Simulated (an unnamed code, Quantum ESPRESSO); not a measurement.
# K2TiF6 (P-3m1): the host for defect calculations

Before any defect goes in: K2TiF6 (P-3m1) at rest, and how it screens a charge.

Method: plane-wave PAW DFT, PBEsol; relaxation of the host's cell and atoms, in the first sound run; inputs show where later runs differ, in the unnamed code.

**1. Set-up**

Symmetry: P-3m1, No. 164, trigonal system. Conventional cell: a = 5.685 Å, b = 5.685 Å, c = 4.590 Å, α = 90.00°, β = 90.00°, γ = 120.00°. K has 12 F at 2.76 to 2.98 Å nearest. Nearest to Ti lie 6 F at 1.88 Å. Nearest to F lie 1 Ti at 1.88 Å and 4 K at 2.76 to 2.98 Å. Farther neighbours and most contacts between anions are not listed.

**2. Host cell relaxation**

Lattice and positions are set free, within the symmetry that the program keeps.

File cell/input.yaml:

```yaml
crystal:
  lattice:
    - [5.6850566, 0.0, 0.0]
    - [-2.8425283, 4.9234034, 0.0]
    - [0.0, 0.0, 4.5901625]
  atoms:
    - { symbol: K, position: [0.33333333, 0.66666667, 0.69778717] }
    - { symbol: K, position: [0.66666667, 0.33333333, 0.30221283] }
    - { symbol: Ti, position: [0.0, 0.0, 0.0] }
    - { symbol: F, position: [0.31684026, 0.15842013, 0.77230011] }
    - { symbol: F, position: [0.84157987, 0.15842013, 0.77230011] }
    - { symbol: F, position: [0.84157987, 0.68315974, 0.77230011] }
    - { symbol: F, position: [0.15842013, 0.31684026, 0.22769989] }
    - { symbol: F, position: [0.68315974, 0.84157987, 0.22769989] }
    - { symbol: F, position: [0.15842013, 0.84157987, 0.22769989] }
basis:
  ecutwfc: 420
  xc_grid: 2
hamiltonian:
  xc: pbesol
kpoints:
  mp_grid: { grid: [6, 6, 6] }
scf:
  occupations: { method: fixed }
  max_iter: 100
relax:
  f_tol: 0.005
  max_steps: 60
  cell: {}
output:
  forces: true
  stress: true
checkpoint:
  write: "../cell.run"
  compress: false
  write_wavefunctions: false
  write_every: 100000
```

The run is started by

```bash
> dft run input.yaml --threads 8 --pin off --max-ram 14131MiB --backend cpu --events-out ev --progress --plain --runs-dir out
```

Numbers of over 12 decimals in the logs are rounded to 6 here.

The log of the run:

```text
[... repeated set-up lines and file paths are left out, and long positions are rounded to six places ...]
Engine: dft, x86_64-unknown-linux-gnu
Pseudopotentials: kind: paw
Pseudopotential: K, paw, valence charge 9, recommended cutoff 420 eV (normal), K.paw
Pseudopotential: Ti, paw, valence charge 12, recommended cutoff 420 eV (normal), Ti.paw
Pseudopotential: F, paw, valence charge 7, recommended cutoff 420 eV (normal), F.paw
Functional definition: PBEsol
  exchange = pbesol_x
  correlation = pbesol_c
Crystal: 9 atoms, lattice volume = 128.478 Å³
Basis set: ecut = 420 eV, 2535 PW (Γ), exchange–correlation on 80×80×64 points (8 copies of the dense FFT grid, shifted against one another)
Bands: 45, of which v1, the nominal top of the filled ones, is band 36 counted from 1 (35 counted from 0)
Symmetry: 12 space group operations
Space group: P-3m1 (ITA 164), of the structure as read, at distance tolerance 5.0e-5 Å
k-points: 34 of 216
Non-local potential: K, projectors of the file, l = 0: 3, l = 1: 2, l = 2: 2
Non-local potential: Ti, projectors of the file, l = 0: 3, l = 1: 2, l = 2: 3, l = 3: 1
Non-local potential: F, projectors of the file, l = 0: 2, l = 1: 2, l = 2: 1
PAW form: soft (Blöchl's): semilocal exchange-correlation on the pseudo side does not see the compensation charge
PAW frozen core: K, regenerated for the run's functional, and the local potential with it (the file was generated under x = pbe(κ = 0.804, μ = 0.219515), c = pbe(β = 0.066725))
PAW frozen core: Ti, regenerated for the run's functional, and the local potential with it (the file was generated under x = pbe(κ = 0.804, μ = 0.219515), c = pbe(β = 0.066725))
PAW frozen core: F, regenerated for the run's functional, and the local potential with it (the file was generated under x = pbe(κ = 0.804, μ = 0.219515), c = pbe(β = 0.066725))
PAW one-centre angular grid: K, 110 points (default); XC on 64 Gauss nodes
PAW one-centre angular grid: Ti, 590 points (default); XC on 64 Gauss nodes
PAW one-centre angular grid: F, 110 points (default); XC on 64 Gauss nodes
Initial density: superposition of atomic densities (neutral atoms: chi_scale 0, normalization atom), corrected by the library's trained network
Initial wavefunctions: pseudopotential atomic-orbital guess
Functional: x = pbesol(κ = 0.804, μ = 0.123457), c = pbesol(β = 0.046)
SCF iter   1: F=—  HF=-10321.334419 eV  |F-HF|=—  |Δ(HF+E_count)|=         —  Δρ=1.36e-2  dr2=1.65e-1  ethr=1.77e-3  ⟨swp⟩=4.0  Hψ=5623  notcnv=0  defer=204
preconditioner: auto → Resta (q_TF=auto, 2.477 Å⁻¹)  ε∞=3.8  [insulator: Δε(μ)=4.748 eV  Ē_g=15.785 eV  n_scr=26 (ndim 8)  ℏωp=26.2 eV  f_vac=0.070  ε∞_Penn≈3.8]
SCF iter   2: F=—  HF=-10321.299604 eV  |F-HF|=—  |Δ(HF+E_count)|=   3.48e-2  Δρ=5.20e-3  dr2=3.08e-2  ethr=2.29e-4  ⟨swp⟩=2.0  Hψ=2757  notcnv=0  defer=204
SCF iter   3: F=—  HF=-10321.293395 eV  |F-HF|=—  |Δ(HF+E_count)|=   6.21e-3  Δρ=1.27e-3  dr2=1.64e-3  ethr=4.27e-5  ⟨swp⟩=3.0  Hψ=2187  notcnv=0  defer=132
automatic band count: iteration 3 solves 42 bands in place of 45: the levels show a gap, and the empty bands left out lie too high to hold charge; the band table lists the bands solved (type scf.n_extra_bands for more)
SCF iter   4: F=—  HF=-10321.293244 eV  |F-HF|=—  |Δ(HF+E_count)|=   1.52e-4  Δρ=4.32e-4  dr2=1.70e-4  ethr=2.28e-6  ⟨swp⟩=2.0  Hψ=2667  notcnv=0  defer=132
SCF iter   5: F=—  HF=-10321.293301 eV  |F-HF|=—  |Δ(HF+E_count)|=   5.75e-5  Δρ=5.85e-5  dr2=3.91e-6  ethr=2.36e-7  ⟨swp⟩=2.7  Hψ=2822  notcnv=0  defer=34
SCF iter   6: F=—  HF=-10321.293270 eV  |F-HF|=—  |Δ(HF+E_count)|=   3.13e-5  Δρ=1.77e-5  dr2=4.10e-7  ethr=5.43e-9  ⟨swp⟩=2.0  Hψ=2629  notcnv=0  defer=23
SCF iter   7: F=-10321.293270 eV  HF=-10321.293270 eV  |F-HF|=1.65e-8  |Δ(HF+E_count)|=   8.86e-8  Δρ=3.11e-6  dr2=1.34e-8  ethr=1.39e-10  ⟨swp⟩=4.0  Hψ=4520  notcnv=0
SCF 1 converged in 7 iterations: F = -10321.293270 eV  dr2 = 1.34e-8
  greatest PAW one-centre occupation: 0.999 electrons in one spin orbital (limit 2), on the Ti atom at site 2 (counted from 0), in its partial waves of l = 0
relax step   1: F+E_penalty+E_count = -10321.29327012 eV  Δ(F+E_penalty+E_count) = +0.000e0 eV  max|allowed force component| = 1.342e-1 eV/Å  Δτ_max = 0.0000 Å  P = -0.042 GPa  Ω = 128.478 Å³  (7 SCF iters, dr2 threshold 1.00e-7 eV, accepted)
[... the SCF cycles and remarks between the steps are left out from here to the last step ...]
relax step   2: F+E_penalty+E_count = -10321.28664204 eV  Δ(F+E_penalty+E_count) = +6.628e-3 eV  max|allowed force component| = 1.991e-2 eV/Å  Δτ_max = 0.0195 Å  P = -0.425 GPa  Ω = 131.725 Å³  energy of the carried Pulay correction = -1.208e-2 eV  (6 SCF iters, dr2 threshold 9.00e-7 eV, accepted)
relax step   3: F+E_penalty+E_count = -10321.29277716 eV  Δ(F+E_penalty+E_count) = -6.135e-3 eV  max|allowed force component| = 1.336e-2 eV/Å  Δτ_max = 0.0094 Å  P = -0.097 GPa  Ω = 130.564 Å³  energy of the carried Pulay correction = -7.796e-3 eV  (6 SCF iters, dr2 threshold 6.45e-7 eV, accepted)
relax step   4: F+E_penalty+E_count = -10321.29346963 eV  Δ(F+E_penalty+E_count) = -6.925e-4 eV  max|allowed force component| = 4.193e-3 eV/Å  Δτ_max = 0.0040 Å  P = +0.007 GPa  Ω = 130.413 Å³  energy of the carried Pulay correction = -7.235e-3 eV  (6 SCF iters, dr2 threshold 4.03e-8 eV, accepted)
relax step   5: F+E_penalty+E_count = -10321.30179287 eV  Δ(F+E_penalty+E_count) = -8.323e-3 eV  max|allowed force component| = 4.210e-3 eV/Å  Δτ_max = 0.0000 Å  P = +0.134 GPa  Ω = 130.413 Å³  stress off target by 1.82e-1 GPa  SCF on the basis re-selected at this cell (its energy is not comparable with the rows above)  (6 SCF iters)
relax step   6: F+E_penalty+E_count = -10321.30055587 eV  Δ(F+E_penalty+E_count) = +1.237e-3 eV  max|allowed force component| = 2.691e-3 eV/Å  Δτ_max = 0.0020 Å  P = +0.055 GPa  Ω = 130.814 Å³  energy of the carried Pulay correction = -1.501e-3 eV  (5 SCF iters, dr2 threshold 8.24e-8 eV, accepted)
relax step   7: F+E_penalty+E_count = -10321.30006371 eV  Δ(F+E_penalty+E_count) = +4.922e-4 eV  max|allowed force component| = 4.598e-3 eV/Å  Δτ_max = 0.0024 Å  P = +0.003 GPa  Ω = 130.949 Å³  energy of the carried Pulay correction = -2.010e-3 eV  (6 SCF iters, dr2 threshold 1.43e-8 eV, accepted)
iter 1 solved again at ethr=1.72e-8 eV; its pass at ethr=3.10e-3 eV (dr2=1.24e-5 eV) is discarded
SCF iter   1: F=—  HF=-10321.302332 eV  |F-HF|=—  |Δ(HF+E_count)|=         —  Δρ=7.01e-5  dr2=5.72e-7  ethr=1.72e-8  ⟨swp⟩=3.0  Hψ=9163  notcnv=0  defer=216
SCF iter   2: F=—  HF=-10321.302304 eV  |F-HF|=—  |Δ(HF+E_count)|=   2.74e-5  Δρ=3.28e-5  dr2=1.83e-7  ethr=7.94e-10  ⟨swp⟩=2.0  Hψ=2425  notcnv=0  defer=176
SCF iter   3: F=—  HF=-10321.302314 eV  |F-HF|=—  |Δ(HF+E_count)|=   9.65e-6  Δρ=1.56e-5  dr2=4.37e-8  ethr=2.54e-10  ⟨swp⟩=2.2  Hψ=1986  notcnv=0  defer=176
SCF iter   4: F=—  HF=-10321.302316 eV  |F-HF|=—  |Δ(HF+E_count)|=   2.31e-6  Δρ=2.31e-6  dr2=1.88e-9  ethr=6.07e-11  ⟨swp⟩=2.0  Hψ=2321  notcnv=0  defer=176
SCF iter   5: F=-10321.302316 eV  HF=-10321.302316 eV  |F-HF|=5.55e-10  |Δ(HF+E_count)|=   3.78e-8  Δρ=2.71e-7  dr2=6.74e-11  ethr=1.00e-12  ⟨swp⟩=3.0  Hψ=5710  notcnv=0
SCF 8 converged in 5 iterations: F = -10321.302316 eV  dr2 = 6.74e-11
relax step   8: F+E_penalty+E_count = -10321.30231636 eV  Δ(F+E_penalty+E_count) = -2.253e-3 eV  max|allowed force component| = 4.612e-3 eV/Å  Δτ_max = 0.0000 Å  P = +0.019 GPa  Ω = 130.949 Å³  stress off target by 2.65e-2 GPa  SCF on the basis re-selected at this cell (its energy is not comparable with the rows above)  (5 SCF iters)
basis re-selected at this cell: Δ(F+E_penalty+E_count) = -2.253e-3 eV, ΔP = +0.016 GPa vs the last step (what re-selecting the basis moved, of the pressure what is left beyond the Pulay correction that the steps carried, after the strain that the cell walked [...]
SCF converged after 5 iterations
Free energy (F): -10321.302316 eV
Harris-Foulkes:  -10321.302316 eV  (|F-HF|=5.55e-10)
Internal energy: -10321.302316 eV  (E = F + TS)
E sigma→0 (E₀):  -10321.302316 eV
Fermi energy:    1.607115 eV
--- Per-component energies (eV) ---
  E_band       = -670.749306
  E_kinetic    = 2015.847061
  E_local      = -6082.011201  (includes V_loc(G=0)·N_el)
  E_nonlocal   = 471.613469
  E_hartree    = 2300.424045
  E_xc         = -837.067728
  E_vxc        = -1059.332652  (∫ρ·V_xc dr)
  E_paw        = -3703.843818  (= ΣΔE_a)
  E_vpaw       = -617.726462  (= ΣTr[D̂ρ^β])
  E_aug_tail   = 0.012096  (compensation charges beyond the density's cutoff)
  E_ewald      = -4486.886051
  E_core_change = 0.609810  (= ΣΔE_core)
  E_smearing   = -0.000000  (= −TS)
  E_closure    = -0.000000  (closes the sum)
  Σ components = -10321.302316   (vs F -10321.302316, Δ=0.00e0)
--- Forces (eV/Å), atoms counted from 1 ---
  atom   1  K     -0.00000000     0.00000000    -0.00095325
  atom   2  K     -0.00000000    -0.00000000     0.00095325
  atom   3  Ti    -0.00000000    -0.00000000     0.00000000
  atom   4  F      0.00143649     0.00082936     0.00461168
  atom   5  F     -0.00143649     0.00082936     0.00461168
  atom   6  F      0.00000000    -0.00165872     0.00461168
  atom   7  F     -0.00000000     0.00165872    -0.00461168
  atom   8  F     -0.00143649    -0.00082936    -0.00461168
  atom   9  F      0.00143649    -0.00082936    -0.00461168
  max |Σ_I F_I| component: 3.47e-18 eV/Å
--- Stress (GPa, compression-positive) ---
        0.015222       0.000000       0.000000
        0.000000       0.015222      -0.000000
        0.000000      -0.000000       0.026502
  P = ⅓ Tr σ = 0.0190 GPa (0.190 kbar)
--- Relaxed structure (6 steps of the walk, 6 accepted, 2 SCFs on fresh bases) ---
  F+E_penalty+E_count = -10321.30231636 eV   max|allowed force component| = 4.612e-3 eV/Å   (the final SCF, on the basis selected at the relaxed cell)
  cell:  # Å, volume = 130.9492 Å³
    - [5.711401, 0, 9.144878553299142e-18]
    - [-2.855700, 4.946218, -4.5724392766495766e-18]
    - [7.383651864168255e-18, 0, 4.635398]
  atoms:
    - { symbol: K, position: [0.333333, 0.666667, 0.699812] }
    - { symbol: K, position: [0.666667, 0.333333, 0.300188] }
    - { symbol: Ti, position: [0, -1.2478791169784655e-19, -1.2597400607471642e-19] }
    - { symbol: F, position: [0.314142, 0.157071, 0.774554] }
    - { symbol: F, position: [0.842929, 0.157071, 0.774554] }
    - { symbol: F, position: [0.842929, 0.685858, 0.774554] }
    - { symbol: F, position: [0.157071, 0.314142, 0.225446] }
    - { symbol: F, position: [0.685858, 0.842929, 0.225446] }
    - { symbol: F, position: [0.157071, 0.842929, 0.225446] }
```

Elapsed: 18 s, on 8 threads of AMD EPYC 7R43, shared host; peak memory 0.72 GiB.

Step by step:

| step | energy less that of the first step (eV) | largest force component (eV/Å) | pressure (GPa) | volume (Å³) |
| --- | --- | --- | --- | --- |
| 1 | 0.0000 | 0.1342 | -0.04 | 128.48 |
| 2 | 0.0066 | 0.0199 | -0.43 | 131.72 |
| 3 | 0.0005 | 0.0134 | -0.10 | 130.56 |
| 4 | -0.0002 | 0.0042 | 0.01 | 130.41 |
| 5 | -0.0085 | 0.0042 | 0.13 | 130.41 |
| 6 | -0.0073 | 0.0027 | 0.05 | 130.81 |
| 7 | -0.0068 | 0.0046 | 0.00 | 130.95 |
| 8* | -0.0090 | 0.0046 | 0.02 | 130.95 |

Relaxation steps marked * repeat the geometry before them on a plane-wave basis chosen anew for their cell, so energy and pressure can jump there. The log counts 2 steps on a newly chosen plane-wave basis, not all of them marked here; energy and pressure can jump at such steps.

The run keeps the 12 symmetry operations that it works with, so distortions that break them were not tested.

| conventional cell, symmetrised | before | after | change |
| --- | --- | --- | --- |
| a (Å) | 5.685 | 5.711 | +0.5 % |
| b (Å) | 5.685 | 5.711 | +0.5 % |
| c (Å) | 4.590 | 4.635 | +1.0 % |
| volume (Å³/atom) | 14.28 | 14.55 | +1.9 % |

The atoms that moved most (Å, as changes of fractional coordinates times the final cell):

| atom | dx | dy | dz | length |
| --- | --- | --- | --- | --- |
| F9 | -0.012 | 0.007 | -0.010 | 0.017 |
| F7 | 0.000 | -0.013 | -0.010 | 0.017 |
| F8 | 0.012 | 0.007 | -0.010 | 0.017 |
| F4 | -0.012 | -0.007 | 0.010 | 0.017 |
| F6 | 0.000 | 0.013 | 0.010 | 0.017 |
| F5 | 0.012 | -0.007 | 0.010 | 0.017 |
| K2 | 0.000 | 0.000 | -0.009 | 0.009 |
| K1 | 0.000 | 0.000 | 0.009 | 0.009 |

This step gave:

```
pressure : 0.01898 GPa
```

The relaxation ends with a largest force component of 0.0046 eV/Å and a pressure of 0.02 GPa.

**3. Dielectric tensors of the host**

The response to a uniform electric field gives the electronic dielectric tensor.

This step: plane-wave PAW DFPT, PBEsol; dielectric tensors, Born charges and zone-centre modes of the host (unnamed code).

File eps/input.yaml:

```yaml
crystal:
  lattice:
    - [5.7114009248, 0.0, 0.0]
    - [-2.8557004624, 4.9462182921, 0.0]
    - [0.0, 0.0, 4.6353978766]
  atoms:
    - { symbol: K, position: [0.3333333333, 0.6666666667, 0.6998121294] }
    - { symbol: K, position: [0.6666666667, 0.3333333333, 0.3001878706] }
    - { symbol: Ti, position: [0.0, 0.0, 0.0] }
    - { symbol: F, position: [0.3141424639, 0.157071232, 0.7745541278] }
    - { symbol: F, position: [0.842928768, 0.157071232, 0.7745541278] }
    - { symbol: F, position: [0.842928768, 0.6858575361, 0.7745541278] }
    - { symbol: F, position: [0.157071232, 0.3141424639, 0.2254458722] }
    - { symbol: F, position: [0.6858575361, 0.842928768, 0.2254458722] }
    - { symbol: F, position: [0.157071232, 0.842928768, 0.2254458722] }
basis:
  ecutwfc: 420
hamiltonian:
  xc: pbesol
kpoints:
  mp_grid: { grid: [5, 5, 5] }
scf:
  occupations: { method: fixed }
  max_iter: 100
phonons:
  method: dfpt
  dielectric: true
  rigid_motions: translations
```

The log of the run:

```text
[...]
Crystal: 9 atoms, lattice volume = 130.949 Å³
Basis set: ecut = 420 eV, 2607 PW (Γ), exchange–correlation on 80×80×64 points (8 copies of the dense FFT grid, shifted against one another)
Bands: 45, of which v1, the nominal top of the filled ones, is band 36 counted from 1 (35 counted from 0)
Symmetry: 12 space group operations
k-points: 63 of 125 (irreducible under 1 space group operation, time reversal used)
[...]
SCF iter   1: F=—  HF=-10321.342584 eV  |F-HF|=—  |Δ(HF+E_count)|=         —  Δρ=1.34e-2  dr2=1.62e-1  ethr=1.77e-3  ⟨swp⟩=4.0  Hψ=10422  notcnv=0  defer=378
[...]
SCF iter   9: F=-10321.301997 eV  HF=-10321.301997 eV  |F-HF|=1.46e-11  |Δ(HF+E_count)|=  7.71e-10  Δρ=1.72e-7  dr2=3.70e-11  ethr=1.00e-12  ⟨swp⟩=14.1  Hψ=17505  notcnv=0
SCF 1 converged in 9 iterations: F = -10321.301997 eV  dr2 = 3.70e-11
[...]
NSCF: frozen V_eff on 9 k-points
DFPT response loops at Γ: preconditioner auto → none (the input reference at scf.mixing.eps_inf says where Resta's filter doesn't serve); β = 0.50; Broyden in place of MSR1
SCF converged after 9 iterations
Free energy (F): -10321.301997 eV
[...]
Internal energy: -10321.301997 eV  (E = F + TS)
E sigma→0 (E₀):  -10321.301997 eV
Fermi energy:    1.597090 eV
[...]
--- Band table (eV; the first three rows and the last of 63) ---
[...]
[... further k-points left out ...]
--- Phonons (Γ-DFPT): 6 representative perturbations + reference, on 63 of 125 k-points (Σ response iterations 24) ---
  k mesh reduced under 1 symmetry operation, with k and −k counted as one. Each operation leaves every solved perturbation unchanged. A smaller set is not considered because the run solves the response to a homogeneous field
  ASR residual: 4.215e-5 → 0.000e0 eV/Å²; symmetrization residual: 6.010e-6 eV/Å²
  ASR residual per site (eV/Å²): 3.67e-5 3.67e-5 3.52e-5 4.10e-5 4.10e-5 4.22e-5 4.22e-5 4.10e-5 4.10e-5
  Γ frequencies (cm⁻¹): 0.00 0.00 0.00 39.44 75.92 75.92 84.33 92.05 106.55 106.55 117.55 117.55 166.67 166.67 170.08 248.11 276.84 276.84 284.32 284.32 287.38 454.29 454.29 545.21 557.82 557.82 590.84
  ε∞ (high-frequency dielectric tensor):
        2.348931     0.000000     0.000000
        0.000000     2.348931     0.000000
        0.000000     0.000000     2.297043
  ε⁰ (static dielectric tensor: ions relaxed, cell fixed):
        9.464432    -0.000000     0.000000
       -0.000000     9.464432    -0.000000
        0.000000    -0.000000    10.685408
  ε⁰ − ε∞ (ionic part):
        7.115502    -0.000000     0.000000
       -0.000000     7.115502    -0.000000
        0.000000    -0.000000     8.388365
  softest optical mode at Γ: 39.44 cm⁻¹; the repairs (sum rule, projections) moved no ω² at Γ by more than (1.74 cm⁻¹)²
  Born effective charges Z* (e; rows j = field, columns β = displacement):
    site 0:
         1.28427    0.00000    0.00000
        -0.00000    1.28427    0.00000
         0.00000    0.00000    1.22459
    site 1:
         1.28427    0.00000    0.00000
        -0.00000    1.28427    0.00000
         0.00000    0.00000    1.22459
    site 2:
         4.19357   -0.00000    0.00000
        -0.00000    4.19357    0.00000
         0.00000    0.00000    4.03756
    site 3:
        -1.32487   -0.34269    0.47786
        -0.34269   -0.92916    0.27589
         0.49128    0.28364   -1.08112
    site 4:
        -1.32487    0.34269   -0.47786
         0.34269   -0.92916    0.27589
        -0.49128    0.28364   -1.08112
    site 5:
        -0.73131   -0.00000   -0.00000
        -0.00000   -1.52273   -0.55178
        -0.00000   -0.56729   -1.08112
    site 6:
        -0.73131   -0.00000   -0.00000
        -0.00000   -1.52273   -0.55178
        -0.00000   -0.56729   -1.08112
    site 7:
        -1.32487   -0.34269    0.47786
        -0.34269   -0.92916    0.27589
         0.49128    0.28364   -1.08112
    site 8:
        -1.32487    0.34269   -0.47786
         0.34269   -0.92916    0.27589
        -0.49128    0.28364   -1.08112
  Z* charge neutrality: 7.612e-6 e pre-enforcement
  k-mesh period / interband length: 23.2 Å / 0.87 Å = 26.54 at k = (0.0000, 0.0000, 0.0000), direct gap 5.021 eV — 14 or more, which is no proof of convergence
  optical modes at Γ without the LO–TO term, one row a degenerate level:
      ω (cm⁻¹)  modes    IR ((D/Å)²/amu)
         39.44      1             0.0000
         75.92      2             0.0000
         84.33      1             3.0795
         92.05      1             0.0000
[...]
optical modes at Γ + LO–TO along q̂ = [1.0000, 0.0000, 0.0000]:
      ω (cm⁻¹)  modes    IR ((D/Å)²/amu)
[...]
optical modes at Γ + LO–TO along q̂ = [0.0000, 1.0000, 0.0000]:
      ω (cm⁻¹)  modes    IR ((D/Å)²/amu)
[...]
optical modes at Γ + LO–TO along q̂ = [0.0000, 0.0000, 1.0000]:
      ω (cm⁻¹)  modes    IR ((D/Å)²/amu)
[...]
117.55      2             0.0000
        141.06      1             0.9903
        166.67      2             0.0003
        170.08      1             0.0000
        269.57      1             1.2635
        276.84      2             0.0000
        284.32      2             2.1126
        287.38      1             0.0000
        454.29      2             0.0000
        557.82      2            33.3358
        590.84      1             0.0000
        647.02      1            18.2341
```

Elapsed: 2.2 min, on 8 threads; peak memory 1.9 GiB.

Reading the cycles: dr2 is the Hartree energy of the density residual (eV), the measure of convergence; HF is the Harris–Foulkes estimate of the energy, which meets the free energy F at convergence.

Electronic dielectric tensor:

```
2.35 0.00 0.00
0.00 2.35 0.00
0.00 0.00 2.30
```

Static dielectric tensor:

```
 9.46  0.00  0.00
 0.00  9.46  0.00
 0.00  0.00 10.69
```

The principal values of the electronic dielectric tensor are 2.30, 2.35 and 2.35. The principal values of the static dielectric tensor are 9.46, 9.46 and 10.69.

(Part 1 of 2 ends here.)

[Logs are printed without paths, hosts, clocks, repeated set-up lines and the standing remarks that a program may print on its own settings, such as how far it seeks lower states.]

[Hosts, paths, dates, database ids (printed as entryN), source tags and the programs' standing remarks are cut or masked in the printed files.]

[Runs of the host that timed out are not shown.]

[For some hosts the program warned that the k-mesh of the response run may be too coarse for force constants and the static dielectric constant; such warnings are not always shown.]

[This study's Quantum ESPRESSO runs used version 7.5.]
